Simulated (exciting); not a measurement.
Two BSE runs for the Zr L₃ edge of ZrS2, space group P-3m1. Run A: exciting, all-electron LAPW+lo, LDA, exchange and screened direct term (singlet BSE), 5×5×2 shifted k points, 30 conduction bands, |G+q| up to 3 bohr⁻¹ (2 in the exchange term), full RPA screening with nempty = 55, Lorentzian half width 0.79 eV. Run B differs in one setting: k mesh, kernel cutoff, basis, band set, screening or width.

Energy from the Kohn–Sham onset, core level to the lowest empty state found on the meshes used; one zero for both, scaled to A's maximum:

| E (eV) | A | B |
| --- | --- | --- |
| -8.5 | 0.02 | 0.05 |
| -8.0 | 0.02 | 0.05 |
| -7.5 | 0.02 | 0.06 |
| -7.0 | 0.03 | 0.07 |
| -6.5 | 0.03 | 0.08 |
| -6.0 | 0.04 | 0.09 |
| -5.5 | 0.04 | 0.11 |
| -5.0 | 0.05 | 0.12 |
| -4.5 | 0.06 | 0.15 |
| -4.0 | 0.08 | 0.18 |
| -3.5 | 0.11 | 0.21 |
| -3.0 | 0.17 | 0.26 |
| -2.5 | 0.26 | 0.32 |
| -2.0 | 0.44 | 0.38 |
| -1.5 | 0.78 | 0.43 |
| -1.0 | 0.99 | 0.47 |
| -0.5 | 0.77 | 0.49 |
| 0.0 | 0.63 | 0.49 |
| 0.5 | 0.65 | 0.48 |
| 1.0 | 0.70 | 0.46 |
| 1.5 | 0.70 | 0.44 |
| 2.0 | 0.63 | 0.41 |
| 2.5 | 0.44 | 0.36 |
| 3.0 | 0.28 | 0.32 |
| 3.5 | 0.20 | 0.28 |
| 4.0 | 0.16 | 0.24 |
| 4.5 | 0.14 | 0.21 |
| 5.0 | 0.12 | 0.19 |
| 5.5 | 0.11 | 0.18 |
| 6.0 | 0.11 | 0.17 |
| 6.5 | 0.11 | 0.16 |
| 7.0 | 0.12 | 0.16 |
| 7.5 | 0.13 | 0.15 |
| 8.0 | 0.15 | 0.15 |
| 8.5 | 0.16 | 0.15 |
| 9.0 | 0.17 | 0.15 |
| 9.5 | 0.18 | 0.15 |
| 10.0 | 0.17 | 0.15 |
| 10.5 | 0.16 | 0.14 |
| 11.0 | 0.14 | 0.14 |
| 11.5 | 0.13 | 0.13 |
| 12.0 | 0.12 | 0.12 |
| 12.5 | 0.11 | 0.12 |
| 13.0 | 0.10 | 0.11 |
| 13.5 | 0.09 | 0.11 |
| 14.0 | 0.09 | 0.10 |
| 14.5 | 0.08 | 0.10 |
| 15.0 | 0.08 | 0.10 |
| 15.5 | 0.09 | 0.10 |
| 16.0 | 0.10 | 0.10 |
| 16.5 | 0.11 | 0.09 |
| 17.0 | 0.10 | 0.09 |
| 17.5 | 0.09 | 0.09 |
| 18.0 | 0.08 | 0.09 |
| 18.5 | 0.09 | 0.09 |
| 19.0 | 0.09 | 0.09 |
| 19.5 | 0.09 | 0.09 |
| 20.0 | 0.09 | 0.08 |
| 20.5 | 0.09 | 0.08 |
| 21.0 | 0.09 | 0.08 |

**Question.** Which is the likeliest?

The half width (eV) from 0.79 to 2.37. Against run A the r.m.s. difference is 38 %. The highest maximum lies at -0.2 eV (0.49), against -1.1 eV (1.00). Only the width of each line changes; the area stays. A table step wider than the lines misses their tops. Other settings could leave a like mark; this is the change that was made.

Measured cost of this study's runs, whether or not they are used above (exciting, LDA, LAPW, ZrS2, 3 atoms, k-mesh 5×5×2), on shared hosts:

| run | empty bands | hardware | runs | wall time |
| --- | --- | --- | --- | --- |
| SCF | – | 4 MPI ranks of Arm Neoverse V2 | 2 | 15 to 18 s each |
| core-level BSE | 30 | 4 MPI ranks of Arm Neoverse V2 | 1 | 12 min |
| core-level BSE, from stored matrix elements | 30 | 4 threads of Arm Neoverse V2 | 1 | 2.1 min |

Each time is that of one step. Some steps read the files of earlier runs, which need not all be listed here.

[Hosts, paths, dates, database ids (printed as entryN), source tags and the programs' standing remarks are cut or masked in the printed files.]
